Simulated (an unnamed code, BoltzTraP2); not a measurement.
# Band extrema and thermoelectric coefficients of ZnCdSe2, part 2 of 4

Wanted: the gap, valleys, effective masses and constant-relaxation-time transport of ZnCdSe2.

unnamed code; DFT PBEsol, scalar-relativistic, plane waves, PAW.

So far, gap on the ground-state mesh (eV): step 2 (a first look on a coarse mesh) 0.510.

**3. Relaxation**

Band edges move by tens of meV for each per cent of volume, so cell and ions are relaxed before anything is read from the bands.

The input, input.yaml:

```yaml
crystal:
  lattice:
    - [2.112477, 1.219639, 6.916836]
    - [-2.112477, 1.219639, 6.916836]
    - [0.0, -2.439278, 6.916836]
  atoms:
    - { symbol: Zn, position: [0.500196, 0.500196, 0.500196] }
    - { symbol: Cd, position: [0.999172, 0.999172, 0.999172] }
    - { symbol: Se, position: [0.869654, 0.869654, 0.869654] }
    - { symbol: Se, position: [0.380978, 0.380978, 0.380978] }
kpoints:
  mp_grid: { grid: [12, 12, 12] }
hamiltonian:
  xc: pbesol
scf:
  occupations: { method: gaussian, width: 0.02 }
output:
  forces: true
  stress: true
  eigenvalues: true
  write_density: true
  write_potential: true
  elf: true
  volumetric_format: npy
relax:
  adjacent_minimum: "off"
  f_tol: 0.005
  max_steps: 80
  cell: { stress_tol: 0.05 }
```

On the command line:

```sh
$ dft run input.yaml --threads 2 --pin off --max-ram 5120MiB --backend cpu --events-out ev --progress --plain --runs-dir out
```

Numbers of over 12 decimals in the logs are rounded to 6 here.

What it wrote:

```text
[...]
Crystal: 4 atoms, lattice volume = 106.926 Å³
Basis set: ecut = 420 eV, 2105 PW (Γ), FFT grids on a1−a2, a2, −a2+a3, exchange–correlation on 60×100×60 points (8 copies of the dense FFT grid, shifted against one another)
Bands: 39, of which v1, the nominal top of the filled ones, is band 32 counted from 1 (31 counted from 0)
Symmetry: 6 space group operations
[...]
k-points: 189 of 1728 (time reversal used)
[...]
SCF iter   1: F=—  HF=-22315.709109 eV  |F-HF|=—  |Δ(HF+E_count)|=         —  Δρ=3.96e-3  dr2=2.05e-2  ethr=1.77e-3  ⟨swp⟩=6.3  Hψ=28344  notcnv=0
[...]
SCF iter   8: F=-22315.703620 eV  HF=-22315.703620 eV  |F-HF|=3.94e-8  |Δ(HF+E_count)|=   3.05e-7  Δρ=4.37e-6  dr2=2.00e-8  ethr=1.56e-10  ⟨swp⟩=12.1  Hψ=54694  notcnv=0
SCF 1 converged in 8 iterations: F = -22315.703620 eV  dr2 = 2.00e-8
  Residual-converged pass: ⟨swp⟩=1.0  Hψ=8130  notcnv=0  max |occ|·‖R‖ = 7.1e-9 eV (tolerance 1.0e-8 eV)  dr2=2.00e-8  dr2_onsite=3.36e-9  max |Δocc| = 2.5e-81
[...]
relax step   1: F+E_penalty+E_count = -22315.70361956 eV  Δ(F+E_penalty+E_count) = +0.000e0 eV  max|allowed force component| = 5.457e-2 eV/Å  Δτ_max = 0.0000 Å  P = -3.010 GPa  Ω = 106.926 Å³  (8 SCF iters, dr2 threshold 1.00e-7 eV, accepted)
Crystal: 4 atoms, lattice volume = 99.755 Å³
Basis set: ecut = 420 eV, 1919 PW (Γ), FFT grids on a1−a2, a2, −a2+a3, exchange–correlation on 60×100×60 points (8 copies of the dense FFT grid, shifted against one another)
[...]
iter 1 solved again at ethr=1.41e-5 eV; its pass at ethr=3.10e-3 eV (dr2=9.01e-3 eV) is discarded
[...]
SCF iter   7: F=-22315.760230 eV  HF=-22315.760229 eV  |F-HF|=8.49e-8  |Δ(HF+E_count)|=   3.77e-6  Δρ=1.65e-5  dr2=2.54e-7  ethr=6.25e-10  ⟨swp⟩=6.2  Hψ=49745  notcnv=0
the search or the solves at the SCF's close seem to have found levels that the self-consistency loop had missed (the run counts 1). By its estimate they hold under 1e-12 electrons; where the run keeps them, the occupations were computed again with them
SCF 2 converged in 7 iterations: F = -22315.760230 eV  dr2 = 2.54e-7
relax step   2: F+E_penalty+E_count = -22315.76022951 eV  Δ(F+E_penalty+E_count) = -5.661e-2 eV  max|allowed force component| = 2.971e-1 eV/Å  Δτ_max = 0.0275 Å  P = +0.597 GPa  Ω = 99.755 Å³  energy of the carried Pulay correction = +1.575e-3 eV  (7 SCF iters, dr2 threshold 4.00e-7 eV, accepted)
Crystal: 4 atoms, lattice volume = 100.565 Å³
Basis set: ecut = 420 eV, 1925 PW (Γ), FFT grids on a1−a2, a2, −a2+a3, exchange–correlation on 60×100×60 points (8 copies of the dense FFT grid, shifted against one another)
[...]
SCF iter   7: F=-22315.768384 eV  HF=-22315.768384 eV  |F-HF|=7.74e-9  |Δ(HF+E_count)|=   2.06e-7  Δρ=7.79e-6  dr2=5.96e-8  ethr=6.25e-10  ⟨swp⟩=9.0  Hψ=53150  notcnv=0
SCF 3 converged in 7 iterations: F = -22315.768384 eV  dr2 = 5.96e-8
[...]
relax step   3: F+E_penalty+E_count = -22315.76838387 eV  Δ(F+E_penalty+E_count) = -8.154e-3 eV  max|allowed force component| = 7.198e-2 eV/Å  Δτ_max = 0.0331 Å  P = -0.011 GPa  Ω = 100.565 Å³  energy of the carried Pulay correction = +1.391e-3 eV  (7 SCF iters, dr2 threshold 4.00e-7 eV, accepted)
[...]
relax step   4: F+E_penalty+E_count = -22315.76886838 eV  Δ(F+E_penalty+E_count) = -4.845e-4 eV  max|allowed force component| = 2.281e-3 eV/Å  Δτ_max = 0.0076 Å  P = -0.017 GPa  Ω = 100.605 Å³  energy of the carried Pulay correction = +1.382e-3 eV  (5 SCF iters, dr2 threshold 3.24e-7 eV, accepted)
[...]
SCF iter   8: F=-22315.767464 eV  HF=-22315.767464 eV  |F-HF|=7.28e-12  |Δ(HF+E_count)|=  8.00e-11  Δρ=1.20e-7  dr2=1.69e-11  ethr=1.00e-12  ⟨swp⟩=6.0  Hψ=32988  notcnv=0
SCF 5 converged in 8 iterations: F = -22315.767464 eV  dr2 = 1.69e-11
relax step   5: F+E_penalty+E_count = -22315.76746355 eV  Δ(F+E_penalty+E_count) = +1.405e-3 eV  max|allowed force component| = 2.305e-3 eV/Å  Δτ_max = 0.0000 Å  P = -0.018 GPa  Ω = 100.605 Å³  stress off target by 2.47e-2 GPa  SCF on the basis re-selected at this cell (its energy is not comparable with the rows above)  (8 SCF iters)
basis re-selected at this cell: Δ(F+E_penalty+E_count) = +1.405e-3 eV, ΔP = -0.001 GPa vs the last step (what re-selecting the basis moved, of the pressure what is left beyond the Pulay correction that the steps carried, after the strain that the cell walked since its last selection, with what the two solves' SCF thresholds leave and, on support functions, any second-order correction that the steps lacked; it is no m [...]
SCF converged after 8 iterations
Free energy (F): -22315.767464 eV
[...]
Internal energy: -22315.767464 eV  (E = F + TS)
E sigma→0 (E₀):  -22315.767464 eV
Fermi energy:    7.598956 eV
[...]
--- Forces (eV/Å), atoms counted from 1 ---
  atom   1  Zn    -0.00000000    -0.00000000     0.00105244
  atom   2  Cd     0.00000000     0.00000000    -0.00230477
  atom   3  Se     0.00000000     0.00000000     0.00155991
  atom   4  Se     0.00000000     0.00000000    -0.00030736
  max |Σ_I F_I| component: 2.19e-7 eV/Å
--- Stress (GPa, compression-positive) ---
       -0.024681       0.000000       0.000000
        0.000000      -0.024681       0.000000
        0.000000       0.000000      -0.004724
  P = ⅓ Tr σ = -0.0180 GPa (-0.180 kbar)
--- Band table (eV; the first three rows and the last of 189) ---
  k-point 0: bands = [... 28 lower, 6.2913, 7.0937, 7.2841, 7.2841, 7.9134, 9.6805, 12.8942, 12.9049, ... 3 higher]
  k-point 1: bands = [... 28 lower, 6.2225, 6.6309, 7.0626, 7.1826, 8.5638, 10.0295, 12.6961, 13.0347, ... 3 higher]
  k-point 2: bands = [... 28 lower, 5.7450, 6.0454, 6.8544, 6.9229, 9.3912, 10.6896, 12.3486, 12.9139, ... 3 higher]
  k-point 188: bands = [... 28 lower, 6.4861, 6.4861, 7.0167, 7.0167, 9.2551, 10.0413, 12.5194, 13.2133, ... 3 higher]
--- Relaxed structure (4 steps of the walk, 4 accepted, 1 SCFs on fresh bases) ---
  F+E_penalty+E_count = -22315.76746355 eV   max|allowed force component| = 2.305e-3 eV/Å   (the final SCF, on the basis selected at the relaxed cell)
  cell:  # Å, volume = 100.6047 Å³
    - [2.065191, 1.192338, 6.809379]
    - [-2.065191, 1.192338, 6.809379]
    - [4.041322875167644e-18, -2.384677, 6.809379]
  atoms:
    - { symbol: Zn, position: [0.500597, 0.500597, 0.500597] }
    - { symbol: Cd, position: [0.998131, 0.998131, 0.998131] }
    - { symbol: Se, position: [0.869763, 0.869763, 0.869763] }
    - { symbol: Se, position: [0.381510, 0.381510, 0.381510] }
```

Elapsed: 3.1 min, on 2 threads of Intel Xeon Platinum 8259CL at 2.50GHz (Skylake/Cascade Lake), shared host; peak memory 0.94 GiB; 6.2 min of CPU time.

The steps of the relaxation:

```csv
step,energy less that of the first step (eV),largest force component (eV/Å),pressure (GPa),volume (Å³)
1,0.0000,0.0546,-3.01,106.93
2,-0.0566,0.2971,0.60,99.75
3,-0.0648,0.0720,-0.01,100.56
4,-0.0652,0.0023,-0.02,100.60
5*,-0.0638,0.0023,-0.02,100.60
```

Relaxation steps marked * repeat the geometry before them on a plane-wave basis chosen anew for their cell, so energy and pressure can jump there.

Forces are held to the 6 operations that the run works with; a distortion that breaks them can't arise in this run.

```
conventional cell, symmetrised  before   after  change
                         a (Å)   4.225   4.130  -2.2 %
                         b (Å)   4.225   4.130  -2.2 %
                         c (Å)  20.751  20.428  -1.6 %
              volume (Å³/atom)   26.73   25.15  -5.9 %
```

The atoms that moved most (Å, as changes of fractional coordinates times the final cell):

```
atom     dx     dy      dz  length
 Cd2  0.000  0.000  -0.021   0.021
 Se4  0.000  0.000   0.011   0.011
 Zn1  0.000  0.000   0.008   0.008
```

Final coordinates:

```xyz
4
Lattice="2.0652 1.1923 6.8094 -2.0652 1.1923 6.8094 0.0000 -2.3847 6.8094" Properties=species:S:1:pos:R:3 pbc="T T T"
Zn    0.0000    0.0000   10.2263
Cd    0.0000    0.0000   20.3900
Se    0.0000    0.0000   17.7676
Se    0.0000    0.0000    7.7935
```

This step gave:

```
free energy                         : -22315.7675 eV
pressure                            : -0.01803 GPa
energy per atom                     : -5578.9419 eV
volume per atom                     : 25.15 Å³
gap on the ground-state mesh        : 0.6293 eV
direct gap on the ground-state mesh : 0.6293 eV
```

Valence density in the ac plane of the conventional cell at fractional y = 0.000, with atoms of Zn and Cd and Se within 0.2 Å of it. It is the smooth field of the valence electrons, not physical close to the nuclei.

Ten steps, logarithmic in the rise over the least value, from '_' (0 e/Å³) to '@' (23 e/Å³), each cell a mean:
```
%%##++::..__________..--**%%
::::....______________....::
%%**==::..__________..::++%%
@@##==::....______....--++%%
......________________......
____________________________
__________..........________
________......::....________
____________......__________
____________________________
....______..........______..
@@##--................::++%%
##++--..____________..::==##
--::....______________..::--
@@%%==::..________....--**@@
##++--::..............::==**
______________..____________
____________________________
__________..........________
________......::....________
____________....____________
____________________________
......__............__......
%%##++::..............--**%%
```
Columns run along a (4.1 Å), rows up along c (20.4 Å), edges of the conventional cell, whose origin can differ from the input's. Atoms in or near the plane, at fractional coordinates: Zn at (0.00, 0.50), Cd at (0.00, 0.00), Se at (0.00, 0.87), Se at (0.00, 0.38).

ELF in the ac plane of the conventional cell at fractional y = 0.000, with atoms of Zn and Cd and Se within 0.2 Å of it. It is the smooth field of the valence electrons, not physical close to the nuclei.

Ten even steps from '_' (0.01) to '@' (0.77), each cell a mean:
```
##**==::............::--++##
**++++==::..______..--==++++
**%%@@@@##==....::++%%@@@@##
++##@@@@##==::::::++%%@@@@**
####**==::::......::--++**##
________::--======::..______
____..--++##%%%%##**==::____
____..::--==========--::____
______................______
______....::::--::::..______
....::--++**######**==::....
____..::==##%%%%##**--::..__
__..::::::::::::::::::::....
%%%%##**--..______::++**##%%
==##@@@@##==....::**%%@@%%++
##%%@@%%++::::::::--##@@@@%%
++====::....::::::..::--====
________..::----::::..______
______::++##%%%%##**==..____
____..--++****##****==::____
______....::::::::::..______
______..::--------::..______
::::::--++##%%%%%%**==::::::
%%**==::--++####**==::--++##
```
Columns run along a (4.1 Å), rows up along c (20.4 Å), edges of the conventional cell, whose origin can differ from the input's. Atoms in or near the plane, at fractional coordinates: Zn at (0.00, 0.50), Cd at (0.00, 0.00), Se at (0.00, 0.87), Se at (0.00, 0.38).

Electrostatic potential energy in the ac plane of the conventional cell at fractional y = 0.000, with atoms of Zn and Cd and Se within 0.2 Å of it. With pseudopotentials it is smooth inside the atoms' cores, unlike the true potential.

Values in eV, 24 rows by 14 columns, each cell a mean:
```
-17 -15 -10   0   8  10  11  11  11   9   5  -5 -13 -16
  1   3   7   9  11  11  12  12  12  11  10   8   5   2
 -5  -8  -8   1   9  11  11  11  11  10   6  -4  -9  -6
 -4  -7  -9   0   8   9   8   8   9   9   5  -5  -9  -5
  5   7   9  10  10  10   9   9   9  10  10  10   8   6
 12  12  12  12  12  11  11  11  11  11  12  12  12  12
 12  12  12  11  10   9   8   7   8  10  11  12  12  12
 12  12  11  11   9   7   6   5   6   8  10  11  12  12
 12  12  11  11  10   9   8   7   8   9  10  11  11  12
 11  11  12  11  11  11  11  11  11  11  11  11  11  11
  4   6   8  10  10  10   9   8   9  10  10   9   7   5
-19 -18 -12   2   8   9   8   8   9   9   6  -5 -16 -18
-16 -14  -7   4   9  11  11  11  11  10   8  -1 -11 -16
 -2   0   5   9  11  12  12  12  12  11  10   7   2  -2
 -1  -5 -11  -2   8  10  11  11  11  10   5  -8  -9  -2
 -6  -7  -4   4   8   8   7   7   8   8   7   0  -6  -6
 10  10  10  10  10   9   7   7   8   9  10  11  10  10
 12  12  12  12  11  11  11  10  11  11  11  12  12  12
 12  12  12  11  10   9   8   8   9  10  11  12  12  12
 12  12  11  11   9   8   6   6   7   8  10  11  12  12
 12  12  12  11  11  10   9   9   9  10  11  11  12  12
 12  12  12  12  12  11  11  11  11  11  12  12  12  12
  3   5   8   9  10   9   8   8   9  10  10   9   6   4
-18 -17 -12  -1   7   9   9   9   9   8   4  -6 -15 -17
```
Columns run along a (4.1 Å; values clipped at the 3rd and 97th percentile), rows up along c (20.4 Å), edges of the conventional cell, whose origin can differ from the input's. Atoms in or near the plane, at fractional coordinates: Zn at (0.00, 0.50), Cd at (0.00, 0.00), Se at (0.00, 0.87), Se at (0.00, 0.38).

**4. Tight relaxation**

The runs that follow take small differences, which need a base closer to rest than an ordinary relaxation gives.

The input, input.yaml:

```yaml
crystal:
  lattice:
    - [2.0651905709, 1.192338332, 6.8093785144]
    - [-2.0651905709, 1.192338332, 6.8093785144]
    - [0.0, -2.384676664, 6.8093785144]
  atoms:
    - { symbol: Zn, position: [0.5005966692, 0.5005966692, 0.5005966692] }
    - { symbol: Cd, position: [0.9981311308, 0.9981311308, 0.9981311308] }
    - { symbol: Se, position: [0.8697626562, 0.8697626562, 0.8697626562] }
    - { symbol: Se, position: [0.3815095438, 0.3815095438, 0.3815095438] }
kpoints:
  mp_grid: { grid: [12, 12, 12] }
hamiltonian:
  xc: pbesol
scf:
  occupations: { method: fixed }
output:
  forces: true
  stress: true
  eigenvalues: true
relax:
  adjacent_minimum: "off"
  f_tol: 0.001
  max_steps: 60
  cell: { stress_tol: 0.01 }
```

What it wrote:

```text
[...]
Crystal: 4 atoms, lattice volume = 100.605 Å³
Basis set: ecut = 420 eV, 1925 PW (Γ), FFT grids on a1−a3, a2−a3, a3, exchange–correlation on 60×60×100 points (8 copies of the dense FFT grid, shifted against one another)
Bands: 39, of which v1, the nominal top of the filled ones, is band 32 counted from 1 (31 counted from 0)
Symmetry: 6 space group operations
[...]
--- Relaxed structure (3 steps of the walk, 3 accepted, 1 SCFs on fresh bases) ---
[...]
cell:  # Å, volume = 100.5687 Å³
    - [2.064654, 1.192028, 6.810482]
    - [-2.064654, 1.192028, 6.810482]
    - [0, -2.384057, 6.810482]
  atoms:
    - { symbol: Zn, position: [0.500595, 0.500595, 0.500595] }
    - { symbol: Cd, position: [0.998100, 0.998100, 0.998100] }
    - { symbol: Se, position: [0.869777, 0.869777, 0.869777] }
    - { symbol: Se, position: [0.381528, 0.381528, 0.381528] }
[key lines of the parts left out:]
SCF converged after 6 iterations
Free energy (F): -22315.767469 eV
Fermi energy:    7.290404 eV
P = ⅓ Tr σ = 0.0003 GPa (0.003 kbar)
```

Elapsed: 1.8 min, on 2 threads; peak memory 0.89 GiB.

Little changed from the start: no atom moved by 0.005 Å and no cell edge by 0.1 %.

This step gave:

* pressure: 2.84e-4 GPa
* volume per atom: 25.14 Å³
* gap on the ground-state mesh: 0.6287 eV
* direct gap on the ground-state mesh: 0.6287 eV

**5. Bands over the whole zone**

A mesh of 18×18×18 points at fixed density shows where the extrema lie and feeds the interpolation.

The input, input.yaml:

```yaml
crystal:
  lattice:
    - [2.064653534, 1.1920282736, 6.8104820367]
    - [-2.064653534, 1.1920282736, 6.8104820367]
    - [0.0, -2.3840565472, 6.8104820367]
  atoms:
    - { symbol: Zn, position: [0.5005948253, 0.5005948253, 0.5005948253] }
    - { symbol: Cd, position: [0.9981002981, 0.9981002981, 0.9981002981] }
    - { symbol: Se, position: [0.8697771911, 0.8697771911, 0.8697771911] }
    - { symbol: Se, position: [0.3815276856, 0.3815276856, 0.3815276856] }
kpoints:
  mp_grid: { grid: [12, 12, 12] }
  band_path:
    path:
      - [[0.0, 0.0, 0.0], [-0.5, -0.5, -0.5], [-0.5, -0.18708998, -0.81291002]]
      - [[-0.18708998, 0.18708998, -0.5], [0.0, 0.0, -0.5], [0.0, 0.0, 0.0], [0.0, 0.34354499, -0.34354499]]
      - [[-0.34354499, 0.0, -0.65645501], [-0.5, 0.0, -0.5], [0.0, 0.0, 0.0]]
    npoints: 8
hamiltonian:
  xc: pbesol
scf:
  occupations: { method: gaussian, width: 0.01 }
  n_extra_bands: 10
output:
  eigenvalues: true
  boltztrap: { nscf_kmesh: [18, 18, 18] }
checkpoint:
  read: start.run
  write: ck
  compress: false
  write_wavefunctions: false
  write_every: 100000
```

What it wrote:

```text
Warning: checkpoint.read: basis.xc_grid differs: saved 2, current 1 (points along each axis for each point of the dense box; where the key is left out runs that use forces, runs that use the stress, dielectric runs by a finite field, finite-displacement phonons, runs of phonons.displacement_patterns under a GGA or a meta-GGA, phonons by method: dfpt, dielectric runs by the response, runs on support functions, runs on [...]
[...]
Crystal: 4 atoms, lattice volume = 100.569 Å³
Basis set: ecut = 420 eV, 1925 PW (Γ), FFT grids on a1−a3, a2−a3, a3
Bands: 42, of which v1, the nominal top of the filled ones, is band 32 counted from 1 (31 counted from 0)
Symmetry: 6 space group operations
[...]
k-points: 189 of 1728 (time reversal used)
[...]
SCF iter   2: F=-22315.767497 eV  HF=-22315.767497 eV  |F-HF|=1.46e-11  |Δ(HF+E_count)|=   4.29e-8  Δρ=2.60e-7  dr2=3.70e-11  ethr=1.00e-12  ⟨swp⟩=5.5  Hψ=27468  notcnv=0
SCF 1 converged in 2 iterations: F = -22315.767497 eV  dr2 = 3.70e-11
[...]
NSCF: frozen V_eff on 59 k-points
[...]
SCF converged after 2 iterations
Free energy (F): -22315.767497 eV
[...]
Internal energy: -22315.767497 eV  (E = F + TS)
E sigma→0 (E₀):  -22315.767497 eV
Fermi energy:    7.604802 eV
[...]
--- Band table (eV; the first three rows and the last of 189) ---
  k-point 0: bands = [... 28 lower, 6.2966, 7.0973, 7.2904, 7.2904, 7.9191, 9.6888, 12.8970, 12.9110, ... 6 higher]
  k-point 1: bands = [... 28 lower, 6.2277, 6.6370, 7.0664, 7.1889, 8.5695, 10.0379, 12.7015, 13.0384, ... 6 higher]
  k-point 2: bands = [... 28 lower, 5.7509, 6.0504, 6.8582, 6.9292, 9.3966, 10.6979, 12.3535, 12.9202, ... 6 higher]
  k-point 188: bands = [... 28 lower, 6.4911, 6.4911, 7.0234, 7.0234, 9.2619, 10.0493, 12.5239, 13.2191, ... 6 higher]
```

The job ended after 80 s (2 threads; peak memory 1.3 GiB; 2.6 min of CPU time).

The electronic bands at the labelled points (eV, zero at the Fermi level of the run; v1 is the highest filled band, c1 the lowest empty one):

| point | v4 | v3 | v2 | v1 | c1 | c2 | c3 | c4 |
| --- | --- | --- | --- | --- | --- | --- | --- | --- |
| Γ | -1.31 | -0.51 | -0.31 | -0.31 | 0.31 | 2.08 | 5.29 | 5.31 |
| halfway | -1.23 | -1.23 | -0.43 | -0.43 | 1.26 | 2.20 | 5.04 | 5.46 |
| T | -1.11 | -1.11 | -0.58 | -0.58 | 1.66 | 2.44 | 4.92 | 5.61 |
| halfway | -2.32 | -2.12 | -1.58 | -1.29 | 3.13 | 3.51 | 4.24 | 4.59 |
| H2 | -3.28 | -2.92 | -2.02 | -1.90 | 3.34 | 3.53 | 4.97 | 5.47 |
| jump to H0 | -3.28 | -2.92 | -2.02 | -1.90 | 3.34 | 3.53 | 4.97 | 5.47 |
| halfway | -3.16 | -2.91 | -2.22 | -1.89 | 4.09 | 4.15 | 4.70 | 5.06 |
| L | -2.77 | -2.66 | -2.15 | -1.58 | 2.87 | 3.64 | 4.57 | 5.10 |
| halfway | -2.70 | -1.77 | -1.12 | -1.00 | 2.47 | 3.43 | 4.50 | 5.38 |
| Γ | -1.31 | -0.51 | -0.31 | -0.31 | 0.31 | 2.08 | 5.29 | 5.31 |
| halfway | -2.96 | -2.28 | -1.69 | -0.78 | 2.74 | 4.19 | 4.86 | 5.13 |
| S0 | -3.39 | -2.88 | -2.09 | -1.88 | 3.24 | 4.00 | 4.73 | 5.44 |
| jump to S2 | -3.39 | -2.88 | -2.09 | -1.88 | 3.24 | 4.00 | 4.73 | 5.44 |
| halfway | -2.99 | -2.33 | -1.89 | -1.47 | 2.70 | 2.88 | 3.90 | 5.26 |
| F | -2.50 | -2.47 | -1.27 | -1.12 | 1.88 | 2.51 | 3.12 | 5.90 |
| halfway | -2.60 | -1.96 | -0.88 | -0.75 | 1.94 | 3.29 | 4.83 | 5.64 |
| Γ | -1.31 | -0.51 | -0.31 | -0.31 | 0.31 | 2.08 | 5.29 | 5.31 |

The path shows a direct gap of 0.63 eV (valence top at Γ, conduction bottom at Γ).

[end of part 2 of 4]

[Launcher and loader lines and one remark on files are left out of these logs.]

[Logs are printed without paths, hosts, clocks, repeated set-up lines and the standing remarks that a program may print on its own settings, such as how far it seeks lower states.]

[Hosts, paths, dates, database ids (printed as entryN), source tags and the programs' standing remarks are cut or masked in the printed files.]
